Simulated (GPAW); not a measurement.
# Calculated records

```
How MgI2 absorbs and reflects light
1.0
     4.14000    0.00000    0.00000
    -2.07000    3.58535    0.00000
     0.00000    0.00000    6.88000
I Mg
2 1
Direct
  0.66667 0.33333 0.75000
  0.33333 0.66667 0.25000
  0.00000 0.00000 0.00000
# method: DFT, PBE, plane-wave PAW (GPAW data sets), scalar-relativistic, RPA, optical limit (and 2 further levels or steps)
# program: GPAW 26.7.0
# settings of one run: response mesh 9×9×5, line width 0.15 eV, local field cutoff 50 eV, cutoff 500 eV, RPA kernel
# cost: 3 runs, 4.6 min in all on 1 thread of Arm Neoverse V1, shared host (the runs of this entry)
# notes: The database entry behind the starting cell has ideal inner coordinates that were not refined. Excitons and phonon-assisted transitions are missing; PBE gaps are as a rule too small, which pulls the onset down and ε∞ up. Distinct maxima of Im ε, read by a parabola through the highest points, lie at 5.24 eV (5.6), 5.61 eV (6.2), 6.49 eV (6.3) and 7.34 eV (5.7) for E ∥ x. Spin-orbit coupling is left out although heavy atoms are present.
# electronic dielectric constant ε∞, mean over x, y and z (by symmetry where fewer were run) (RPA): 4.02
# main peak of Im epsilon, first axis: 6.49 eV
```

[Machine, clock and banner lines and Python warnings are left out of the logs.]

[Logs are printed without paths, hosts, clocks, repeated set-up lines and the standing remarks that a program may print on its own settings, such as how far it seeks lower states.]

[Hosts, paths, dates, database ids (printed as entryN), source tags and the programs' standing remarks are cut or masked in the printed files.]
